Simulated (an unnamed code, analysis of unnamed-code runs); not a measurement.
## BN (P6_3/mmc): V_B-V_N, q = 0

How does the lattice of BN (P6_3/mmc) respond to V_B-V_N at charge 0, and which states lie at the filling edge? The model is a cell of 128 host atoms with 1 B and 1 N taken out.

Program: the unnamed code. Level of theory: plane-wave PAW DFT, PBEsol; relaxation and single points of a defect supercell. Results are calculated unless marked as measured.

## 1. Set-up

The cell holds 126 atoms: 63 B and 63 N. Its edges and angles: a = 10.016 Å, b = 10.016 Å, c = 13.322 Å, α = 90.0°, β = 90.0°, γ = 120.0°. It derives from BN (space group P6_3/mmc). Nearest the centre at fractional (0.375, 0.500, 0.375): N82 at 1.91 Å, B10 at 1.91 Å, B42 at 1.91 Å, N50 at 1.91 Å, B18 at 2.61 Å, N74 at 2.61 Å, N12 at 2.61 Å, B80 at 2.61 Å.

Known beforehand: the electronic dielectric constant, (4.79, 4.79, 2.73), and the static one, (6.56, 6.56, 3.17), from a response run on this crystal (DFPT, PBEsol) at that run's own cell.

The cell's shortest repeat is 10.0 Å.

The run is spin-polarised, with the moment locked to 2 μB.

## 2. Geometry, PBEsol

Random displacements of about 0.05 Å break the site symmetry at the start, so that the relaxation can reach a distorted minimum if there is one. Forces are taken at the zone centre alone. The moment is locked at 2 μB to get this spin state; other moments, where tried, are runs of their own.

Contents of q0_M2.relax_smeared/input.yaml:

```yaml
crystal:
  lattice:
    - [2.504, 0.0, 0.0]
    - [-1.252, 2.168528, 0.0]
    - [0.0, 0.0, 6.661]
  atoms:
    - { symbol: B, position: [0.33333333, 0.66666667, 0.25] }
    - { symbol: B, position: [0.66666667, 0.33333333, 0.75] }
    - { symbol: "N", position: [0.66666667, 0.33333333, 0.25] }
    - { symbol: "N", position: [0.33333333, 0.66666667, 0.75] }
  supercell: [4, 4, 2]
  defects: [{ vacancy: 49 }, { vacancy: 43 }]
basis:
  ecutwfc: 420
  xc_grid: 2
hamiltonian:
  xc: pbesol
kpoints:
  mp_grid: { grid: [1, 1, 1] }
magnetization:
  spin_polarized: true
  initial_magnetization: 2
  spin_locking: { lock_magnetization: hard }
scf:
  occupations: { method: fermi_dirac, width: 0.01 }
  max_iter: 100
output:
  forces: true
  charged_corrections:
    epsilon: [4.79, 4.79, 2.73]
    static_epsilon: [6.56, 6.56, 3.17]
    defect_position: [0.375, 0.5, 0.375]
relax:
  f_tol: 0.01
  max_steps: 80
  random_displacement: { amplitude: 0.05, seed: 8738 }
checkpoint:
  write: "../q0_M2.relax_smeared.run"
  compress: false
  write_wavefunctions: true
  write_every: 100000
```

Command:

```bash
$ dft run input.yaml --threads 4 --pin off --max-ram 14131MiB --backend cpu --events-out ev --progress --plain --runs-dir out
```

Numbers of over 12 decimals in the logs are rounded to 6 here.

The log of the run:

```text
[... repeated set-up lines and file paths are left out, and long positions are rounded to six places ...]
Engine: dft, aarch64-unknown-linux-gnu
Pseudopotentials: kind: paw
Pseudopotential: B, paw, valence charge 3, recommended cutoff 420 eV (normal), B.paw
Pseudopotential: N, paw, valence charge 5, recommended cutoff 420 eV (normal), N.paw
Functional definition: PBEsol
  exchange = pbesol_x
  correlation = pbesol_c
Crystal: 126 atoms, lattice volume = 1157.414 Å³
Basis set: ecut = 420 eV, 22641 PW (Γ), exchange–correlation on 144×144×180 points (8 copies of the dense FFT grid, shifted against one another)
Bands: 379, of which v1, the nominal top of the filled ones, is band 252 counted from 1 (251 counted from 0)
Symmetry: 1 space group operations
k-points: 1
Non-local potential: B, projectors of the file, l = 0: 2, l = 1: 2, l = 2: 1
Non-local potential: N, projectors of the file, l = 0: 2, l = 1: 2, l = 2: 1
PAW form: soft (Blöchl's): semilocal exchange-correlation on the pseudo side does not see the compensation charge
PAW frozen core: B, regenerated for the run's functional, and the local potential with it (the file was generated under x = pbe(κ = 0.804, μ = 0.219515), c = pbe(β = 0.066725))
PAW frozen core: N, regenerated for the run's functional, and the local potential with it (the file was generated under x = pbe(κ = 0.804, μ = 0.219515), c = pbe(β = 0.066725))
PAW one-centre angular grid: B, 110 points (default); XC on 64 Gauss nodes
PAW one-centre angular grid: N, 110 points (default); XC on 64 Gauss nodes
Initial density: superposition of atomic densities (chi_scale 0.1, normalization cell, long waves kept (reshape's long-wave potential 0.08 eV rms))
Starting moments: Σ|m| = 2 μB on 126 of 126 sites
Initial wavefunctions: pseudopotential atomic-orbital guess
Functional: x = pbesol(κ = 0.804, μ = 0.123457), c = pbesol(β = 0.046)
SCF iter   1: F=—  HF=-33691.453155 eV  |F-HF|=—  |Δ(HF+E_count)|=         —  Δρ=7.12e-2 (↑7.05e-2 ↓7.12e-2)  dr2=2.28e2  dr2_m=6.74e-1  M=2.000 μB ∫|m|=2.035 μB  β_m=0.30  ethr=3.10e-3  ⟨swp⟩=6.0  Hψ=3388  notcnv=0  defer=54
preconditioner: auto → Resta (q_TF=auto, 2.375 Å⁻¹)  ε∞=3.2  [insulator: Δε(μ)=0.846 eV  Ē_g=16.554 eV  σ=0.010 eV  W_gap=1.00  n_scr=250 (ndim 8)  ℏωp=24.5 eV  f_vac=0.000  D(μ)=0.00/eV (n_scr^D=0)  ε∞_Penn≈3.2]
spin=Collinear: Resta preconditioning applied to the charge; magnetization (m = ρ↑ − ρ↓) channel mixes plain (no charge-response kernel on spin).
SCF iter   2: F=—  HF=-33638.414456 eV  |F-HF|=—  |Δ(HF+E_count)|=    5.30e1  Δρ=4.14e-2 (↑4.08e-2 ↓4.14e-2)  dr2=7.48e1  dr2_m=3.50e-1  M=2.000 μB ∫|m|=2.033 μB  β_m=0.48  ethr=3.10e-3  ⟨swp⟩=3.0  Hψ=1388  notcnv=0  defer=244
SCF iter   3: F=—  HF=-33613.007065 eV  |F-HF|=—  |Δ(HF+E_count)|=    2.54e1  Δρ=1.68e-2 (↑1.30e-2 ↓1.68e-2)  dr2=9.96e0  dr2_m=3.00e-1  M=2.000 μB ∫|m|=2.152 μB  β_m=0.64  ethr=3.10e-3  ⟨swp⟩=3.5  Hψ=1214  notcnv=0  defer=243
SCF iter   4: F=—  HF=-33611.793801 eV  |F-HF|=—  |Δ(HF+E_count)|=    1.21e0  Δρ=1.30e-2 (↑5.93e-3 ↓1.30e-2)  dr2=7.27e0  dr2_m=2.38e-1  M=2.000 μB ∫|m|=2.196 μB  β_m=0.52  ethr=1.98e-3  ⟨swp⟩=3.0  Hψ=1303  notcnv=0  defer=244
SCF iter   5: F=—  HF=-33610.597679 eV  |F-HF|=—  |Δ(HF+E_count)|=    1.20e0  Δρ=6.52e-3 (↑1.93e-3 ↓6.52e-3)  dr2=1.61e0  dr2_m=9.30e-2  M=2.000 μB ∫|m|=2.202 μB  β_m=0.56  ethr=1.44e-3  ⟨swp⟩=3.0  Hψ=1084  notcnv=0  defer=244
SCF iter   6: F=—  HF=-33610.469291 eV  |F-HF|=—  |Δ(HF+E_count)|=   1.28e-1  Δρ=4.40e-3 (↑1.27e-3 ↓4.40e-3)  dr2=5.87e-1  dr2_m=4.37e-2  M=2.000 μB ∫|m|=2.185 μB  β_m=0.77  ethr=3.19e-4  ⟨swp⟩=3.5  Hψ=900  notcnv=0  defer=243
SCF iter   7: F=—  HF=-33610.562140 eV  |F-HF|=—  |Δ(HF+E_count)|=   9.28e-2  Δρ=8.51e-3 (↑8.95e-4 ↓8.51e-3)  dr2=2.22e0  dr2_m=1.87e-1  M=2.000 μB ∫|m|=2.132 μB  β_m=0.59  ethr=1.16e-4  ⟨swp⟩=4.0  Hψ=923  notcnv=0  defer=243  recentre
SCF iter   8: F=—  HF=-33610.501511 eV  |F-HF|=—  |Δ(HF+E_count)|=   6.06e-2  Δρ=3.74e-3 (↑2.90e-4 ↓3.74e-3)  dr2=4.32e-1  dr2_m=3.57e-2  M=2.000 μB ∫|m|=2.121 μB  β_m=0.50  ethr=1.16e-4  ⟨swp⟩=2.5  Hψ=1126  notcnv=0  defer=243
SCF iter   9: F=—  HF=-33610.493354 eV  |F-HF|=—  |Δ(HF+E_count)|=   8.16e-3  Δρ=1.21e-3 (↑2.08e-4 ↓1.21e-3)  dr2=2.75e-2  dr2_m=4.11e-3  M=2.000 μB ∫|m|=2.154 μB  β_m=0.61  ethr=8.58e-5  ⟨swp⟩=2.5  Hψ=530  notcnv=0  defer=243
SCF iter  10: F=—  HF=-33610.494882 eV  |F-HF|=—  |Δ(HF+E_count)|=   1.53e-3  Δρ=7.26e-4 (↑1.38e-4 ↓7.26e-4)  dr2=1.08e-2  dr2_m=1.52e-3  M=2.000 μB ∫|m|=2.152 μB  β_m=0.79  ethr=5.46e-6  ⟨swp⟩=2.5  Hψ=725  notcnv=0  defer=243
SCF iter  11: F=—  HF=-33610.495360 eV  |F-HF|=—  |Δ(HF+E_count)|=   4.78e-4  Δρ=3.11e-4 (↑1.19e-4 ↓3.11e-4)  dr2=2.05e-3  dr2_m=2.38e-4  M=2.000 μB ∫|m|=2.152 μB  β_m=0.66  ethr=2.14e-6  ⟨swp⟩=2.5  Hψ=795  notcnv=0  defer=243
SCF iter  12: F=—  HF=-33610.495112 eV  |F-HF|=—  |Δ(HF+E_count)|=   2.48e-4  Δρ=2.14e-4 (↑2.27e-5 ↓2.14e-4)  dr2=1.30e-3  dr2_m=1.31e-4  M=2.000 μB ∫|m|=2.150 μB  β_m=0.83  ethr=4.06e-7  ⟨swp⟩=2.0  Hψ=1125  notcnv=0  defer=243
SCF iter  13: F=—  HF=-33610.495094 eV  |F-HF|=—  |Δ(HF+E_count)|=   1.81e-5  Δρ=1.40e-4 (↑1.43e-5 ↓1.40e-4)  dr2=5.65e-4  dr2_m=4.92e-5  M=2.000 μB ∫|m|=2.151 μB  β_m=0.69  ethr=2.58e-7  ⟨swp⟩=2.0  Hψ=747  notcnv=0  defer=243
SCF iter  14: F=—  HF=-33610.495084 eV  |F-HF|=—  |Δ(HF+E_count)|=   9.64e-6  Δρ=3.76e-5 (↑4.22e-6 ↓3.76e-5)  dr2=2.68e-5  dr2_m=3.64e-6  M=2.000 μB ∫|m|=2.152 μB  β_m=0.71  ethr=1.12e-7  ⟨swp⟩=1.5  Hψ=707  notcnv=0  defer=243
SCF iter  15: F=—  HF=-33610.495083 eV  |F-HF|=—  |Δ(HF+E_count)|=   8.90e-7  Δρ=2.20e-5 (↑3.23e-6 ↓2.20e-5)  dr2=1.14e-5  dr2_m=1.34e-6  M=2.000 μB ∫|m|=2.152 μB  β_m=0.83  ethr=5.33e-9  ⟨swp⟩=2.0  Hψ=897  notcnv=0  defer=243
SCF iter  16: F=—  HF=-33610.495083 eV  |F-HF|=—  |Δ(HF+E_count)|=   1.11e-7  Δρ=9.28e-6 (↑3.24e-6 ↓9.28e-6)  dr2=2.61e-6  dr2_m=1.85e-7  M=2.000 μB ∫|m|=2.152 μB  β_m=0.68  ethr=2.25e-9  ⟨swp⟩=2.0  Hψ=931  notcnv=0  defer=243
SCF iter  17: F=-33610.495083 eV  HF=-33610.495083 eV  |F-HF|=1.75e-7  |Δ(HF+E_count)|=   1.43e-7  Δρ=2.36e-6 (↑9.32e-7 ↓2.36e-6)  dr2=2.25e-7  dr2_m=1.29e-8  M=2.000 μB ∫|m|=2.152 μB  ethr=4.96e-10  ⟨swp⟩=3.0  Hψ=1652  notcnv=0
SCF 1 converged in 17 iterations: F = -33610.495083 eV  dr2 = 2.25e-7
  greatest PAW one-centre occupation: 0.819 electrons in one spin orbital (limit 2), on the N atom at site 49 (counted from 0), in its partial waves of l = 0
relax step   1: F+E_penalty+E_count = -33610.49508287 eV  Δ(F+E_penalty+E_count) = +0.000e0 eV  max|allowed force component| = 5.353e0 eV/Å  Δτ_max = 0.0000 Å  (17 SCF iters, dr2 threshold 2.50e-6 eV, accepted)
[... the SCF cycles and remarks between the steps are left out from here to the last step ...]
relax step   2: F+E_penalty+E_count = -33615.33857789 eV  Δ(F+E_penalty+E_count) = -4.843e0 eV  max|allowed force component| = 2.533e0 eV/Å  Δτ_max = 0.1601 Å  (10 SCF iters, dr2 threshold 1.00e-4 eV, accepted)
relax step   3: F+E_penalty+E_count = -33616.99770646 eV  Δ(F+E_penalty+E_count) = -1.659e0 eV  max|allowed force component| = 1.084e0 eV/Å  Δτ_max = 0.2000 Å  (8 SCF iters, dr2 threshold 1.00e-4 eV, accepted)
relax step   4: F+E_penalty+E_count = -33617.19908230 eV  Δ(F+E_penalty+E_count) = -2.014e-1 eV  max|allowed force component| = 5.106e-1 eV/Å  Δτ_max = 0.1601 Å  (7 SCF iters, dr2 threshold 1.00e-4 eV, accepted)
relax step   5: F+E_penalty+E_count = -33617.23396317 eV  Δ(F+E_penalty+E_count) = -3.488e-2 eV  max|allowed force component| = 1.852e-1 eV/Å  Δτ_max = 0.0605 Å  (7 SCF iters, dr2 threshold 4.77e-5 eV, accepted)
relax step   6: F+E_penalty+E_count = -33617.22847141 eV  Δ(F+E_penalty+E_count) = +5.492e-3 eV  max|allowed force component| = 5.190e-1 eV/Å  Δτ_max = 0.0404 Å  (8 SCF iters, dr2 threshold 4.52e-6 eV, rejected (line search))
relax step   7: F+E_penalty+E_count = -33617.23907650 eV  Δ(F+E_penalty+E_count) = -5.113e-3 eV  max|allowed force component| = 9.888e-3 eV/Å  Δτ_max = 0.0196 Å  (8 SCF iters, accepted)
relax step   8: F+E_penalty+E_count = -33617.23965602 eV  Δ(F+E_penalty+E_count) = -5.795e-4 eV  max|allowed force component| = 3.577e-2 eV/Å  Δτ_max = 0.0218 Å  (8 SCF iters, accepted)
relax step   9: F+E_penalty+E_count = -33617.23984775 eV  Δ(F+E_penalty+E_count) = -1.917e-4 eV  max|allowed force component| = 2.146e-2 eV/Å  Δτ_max = 0.0178 Å  (8 SCF iters, accepted)
relax step  10: F+E_penalty+E_count = -33617.23929180 eV  Δ(F+E_penalty+E_count) = +5.560e-4 eV  max|allowed force component| = 1.048e-1 eV/Å  Δτ_max = 0.0153 Å  (7 SCF iters, dr2 threshold 1.66e-7 eV, rejected (line search))
SCF iter   1: F=—  HF=-33617.241325 eV  |F-HF|=—  |Δ(HF+E_count)|=         —  Δρ=4.48e-4 (↑4.44e-4 ↓4.48e-4)  dr2=4.15e-3  dr2_m=1.68e-4  M=2.000 μB ∫|m|=2.166 μB  β_m=0.30  ethr=8.83e-6  ⟨swp⟩=5.0  Hψ=1758  notcnv=0  defer=243
SCF iter   2: F=—  HF=-33617.240762 eV  |F-HF|=—  |Δ(HF+E_count)|=   5.63e-4  Δρ=3.21e-4 (↑3.17e-4 ↓3.21e-4)  dr2=2.02e-3  dr2_m=9.28e-5  M=2.000 μB ∫|m|=2.166 μB  β_m=0.65  ethr=8.24e-7  ⟨swp⟩=1.5  Hψ=873  notcnv=0  defer=243
SCF iter   3: F=—  HF=-33617.240347 eV  |F-HF|=—  |Δ(HF+E_count)|=   4.15e-4  Δρ=3.72e-5 (↑3.32e-5 ↓3.72e-5)  dr2=3.50e-5  dr2_m=1.39e-6  M=2.000 μB ∫|m|=2.166 μB  β_m=0.62  ethr=4.00e-7  ⟨swp⟩=2.0  Hψ=967  notcnv=0  defer=243
SCF iter   4: F=—  HF=-33617.240289 eV  |F-HF|=—  |Δ(HF+E_count)|=   5.86e-5  Δρ=1.38e-5 (↑1.15e-5 ↓1.38e-5)  dr2=3.60e-6  dr2_m=3.59e-7  M=2.000 μB ∫|m|=2.166 μB  β_m=0.73  ethr=6.94e-9  ⟨swp⟩=2.0  Hψ=1019  notcnv=0  defer=243
SCF iter   5: F=—  HF=-33617.240290 eV  |F-HF|=—  |Δ(HF+E_count)|=   1.31e-6  Δρ=7.18e-6 (↑4.04e-6 ↓7.18e-6)  dr2=1.47e-6  dr2_m=9.13e-8  M=2.000 μB ∫|m|=2.166 μB  β_m=0.69  ethr=7.14e-10  ⟨swp⟩=2.5  Hψ=966  notcnv=0  defer=243
SCF iter   6: F=—  HF=-33617.240290 eV  |F-HF|=—  |Δ(HF+E_count)|=   6.68e-8  Δρ=3.98e-6 (↑2.05e-6 ↓3.98e-6)  dr2=4.59e-7  dr2_m=2.55e-8  M=2.000 μB ∫|m|=2.166 μB  β_m=0.62  ethr=2.92e-10  ⟨swp⟩=2.5  Hψ=966  notcnv=0  defer=243
SCF iter   7: F=-33617.240290 eV  HF=-33617.240290 eV  |F-HF|=9.09e-10  |Δ(HF+E_count)|=   2.66e-9  Δρ=1.02e-6 (↑7.78e-7 ↓1.02e-6)  dr2=3.87e-8  dr2_m=1.79e-9  M=2.000 μB ∫|m|=2.166 μB  ethr=1.98e-11  ⟨swp⟩=2.0  Hψ=2111  notcnv=0
SCF 11 converged in 7 iterations: F = -33617.240290 eV  dr2 = 3.87e-8
relax step  11: F+E_penalty+E_count = -33617.24029015 eV  Δ(F+E_penalty+E_count) = -4.424e-4 eV  max|allowed force component| = 1.230e-3 eV/Å  Δτ_max = 0.0077 Å  (7 SCF iters, accepted)
NSCF: frozen V_eff on 1 k-points
the band table was solved once a step of the walk had ended and its energy, with any forces and stress, was formed, with the checks that follow a solve (3428 applications of the Hamiltonian). They found nothing against the state; [...]
SCF converged after 7 iterations
Stability checked in part: among states of this total moment the steps that led to this state did not find it unstable. No probe was made; neither looks for a lower state of another moment (fixed_total_moment; see scf.lower_state_search)
Magnetization: 2.0000 μB (253.0000 up, 251.0000 down)
Absolute magnetization: 2.1690 μB (∫|ρ↑−ρ↓|, with the PAW one-centre terms)
Spin contamination: 0.0085 ħ² per cell (⟨S²⟩ above its minimum at these occupations)
Per-site moments (μB) at R_I (Å): [(-1.3989424567209124e-5, 0.596071), (0.00325007, 0.585857), (9.426583809525801e-5, 0.596520), [... 123 left out ...]
Free energy (F): -33617.240290 eV
Harris-Foulkes:  -33617.240290 eV  (|F-HF|=9.09e-10)
Internal energy: -33617.240290 eV  (E = F + TS)
E sigma→0 (E₀):  -33617.240290 eV
Fermi energy:    5.560555 (↑ 6.681232, ↓ 5.237980) eV
--- Per-component energies (eV) ---
  E_band       = -1320.912177
  E_kinetic    = 11506.311254
  E_local      = -22344.955581  (includes V_loc(G=0)·N_el)
  E_nonlocal   = 3653.571034
  E_hartree    = 7231.776849
  E_xc         = -5740.085380
  E_vxc        = -7152.458105  (∫ρ·V_xc dr)
  E_paw        = -12532.125540  (= ΣΔE_a)
  E_vpaw       = -1446.940995  (= ΣTr[D̂ρ^β])
  E_aug_tail   = 0.006200  (compensation charges beyond the density's cutoff)
  E_ewald      = -15394.436141
  E_core_change = 2.697015  (= ΣΔE_core)
  E_smearing   = -0.000000  (= −TS)
  E_closure    = 0.000000  (closes the sum)
  Σ components = -33617.240290   (vs F -33617.240290, Δ=0.00e0)
--- Forces (eV/Å), atoms counted from 1 ---
  atom   1  B      0.00000292     0.00032003     0.00040431
  atom   2  B     -0.00024742    -0.00019147     0.00029482
  [... 7 atoms left out ...]
  atom  10  B     -0.00009417     0.00009581     0.00004202
  [... 1 atom left out ...]
  atom  12  N     -0.00017320    -0.00064274    -0.00017250
  [... 5 atoms left out ...]
  atom  18  B      0.00007635    -0.00045859    -0.00079500
  [... 17 atoms left out ...]
  atom  36  N      0.00019815    -0.00015168     0.00016959
  [... 5 atoms left out ...]
  atom  42  B      0.00042184     0.00002433     0.00026648
  [... 7 atoms left out ...]
  atom  50  N     -0.00008180    -0.00091498    -0.00053581
  [... 5 atoms left out ...]
  atom  56  B     -0.00048709    -0.00101868    -0.00052872
  [... 17 atoms left out ...]
  atom  74  N     -0.00004024    -0.00035808    -0.00020860
  [... 5 atoms left out ...]
  atom  80  B      0.00003065    -0.00013007     0.00080314
  [... 1 atom left out ...]
  atom  82  N      0.00039956    -0.00122979    -0.00110450
  [... 44 atoms left out ...]
  max |Σ_I F_I| component: 9.89e-5 eV/Å
--- Band table (eV) ---
  k-point 0 ↑: bands = ["-13.3667", "-13.1970", "-13.1352", "-13.0121", [... 371 left out ...] "16.1257", "16.1535", "16.1925", "16.1973"]
  k-point 0 ↓: bands = ["-13.3363", "-13.1881", "-13.1348", "-13.0088", [... 371 left out ...] "16.1695", "16.1732", "16.2031", "16.2055"]
--- Relaxed structure (11 steps of the walk, 9 accepted, 0 SCFs on fresh bases) ---
  F+E_penalty+E_count = -33617.24029015 eV   max|allowed force component| = 1.230e-3 eV/Å
  atoms:
    - { symbol: B, position: [0.082969, 0.166395, 0.126671] }
    - { symbol: B, position: [0.164539, 0.079360, 0.374927] }
    [... 7 atoms left out ...]
    - { symbol: B, position: [0.154340, 0.325135, 0.374965] }
    [... 1 atom left out ...]
    - { symbol: N, position: [0.087338, 0.417712, 0.374997] }
    [... 5 atoms left out ...]
    - { symbol: B, position: [0.174459, 0.587427, 0.375010] }
    [... 17 atoms left out ...]
    - { symbol: N, position: [0.331061, 0.165165, 0.374926] }
    [... 5 atoms left out ...]
    - { symbol: B, position: [0.420510, 0.325136, 0.374947] }
    [... 7 atoms left out ...]
    - { symbol: N, position: [0.334701, 0.671856, 0.375030] }
    [... 5 atoms left out ...]
    - { symbol: B, position: [0.418296, 0.832682, 0.374999] }
    [... 17 atoms left out ...]
    - { symbol: N, position: [0.580090, 0.417709, 0.374970] }
    [... 5 atoms left out ...]
    - { symbol: B, position: [0.662682, 0.587424, 0.374993] }
    [... 1 atom left out ...]
    - { symbol: N, position: [0.586870, 0.671855, 0.375038] }
    [... 44 atoms left out ...]
```

Elapsed: 4.4 min, on 4 threads of Arm Neoverse V2, shared host; peak memory 2.6 GiB; 17 min of CPU time.

Relaxation path:

| step | energy less that of the first step (eV) | largest force component (eV/Å) |
| --- | --- | --- |
| 1 | 0.0000 | 5.3534 |
| 2 | -4.8435 | 2.5333 |
| 3 | -6.5026 | 1.0842 |
| 4 | -6.7040 | 0.5106 |
| 5 | -6.7389 | 0.1852 |
| 6 | -6.7334 | 0.5190 |
| 7 | -6.7440 | 0.0099 |
| 8 | -6.7446 | 0.0358 |
| 9 | -6.7448 | 0.0215 |
| 10 | -6.7442 | 0.1048 |
| 11 | -6.7452 | 0.0012 |

Relaxation steps 6, 10 were tried and not accepted.

The atoms that moved most (Å, from the sites as typed, ahead of the random displacement):

| atom | dx | dy | dz | length |
| --- | --- | --- | --- | --- |
| B10 | -0.081 | -0.072 | 0.000 | 0.108 |
| B42 | 0.081 | -0.072 | 0.000 | 0.108 |
| B80 | -0.059 | 0.035 | 0.001 | 0.069 |
| B18 | 0.059 | 0.035 | 0.001 | 0.069 |
| N50 | -0.011 | 0.044 | 0.001 | 0.046 |
| N82 | 0.011 | 0.044 | 0.001 | 0.046 |
| N15 | 0.000 | -0.002 | -0.040 | 0.040 |
| N46 | 0.000 | -0.002 | -0.040 | 0.040 |

The largest force component ends at 0.0012 eV/Å, within the tolerance of 0.01 eV/Å. The energy fell by 6.75 eV, counted from the randomly displaced start.

The atoms nearest to the centre after the run:

| atom | distance (Å) |
| --- | --- |
| N82 | 1.953 |
| N50 | 1.955 |
| B42 | 2.018 |
| B10 | 2.020 |
| B80 | 2.559 |
| B18 | 2.561 |
| N74 | 2.568 |
| N12 | 2.570 |

(Continued in part 2 of 2.)

[Logs are printed without paths, hosts, clocks, repeated set-up lines and the standing remarks that a program may print on its own settings, such as how far it seeks lower states.]

[Hosts, paths, dates, database ids (printed as entryN), source tags and the programs' standing remarks are cut or masked in the printed files.]

[A defect's name tells the site on which it was built; relaxed atoms can leave that site.]

[For some hosts the program warned that the k-mesh of the response run may be too coarse for force constants and the static dielectric constant; such warnings are not shown here.]
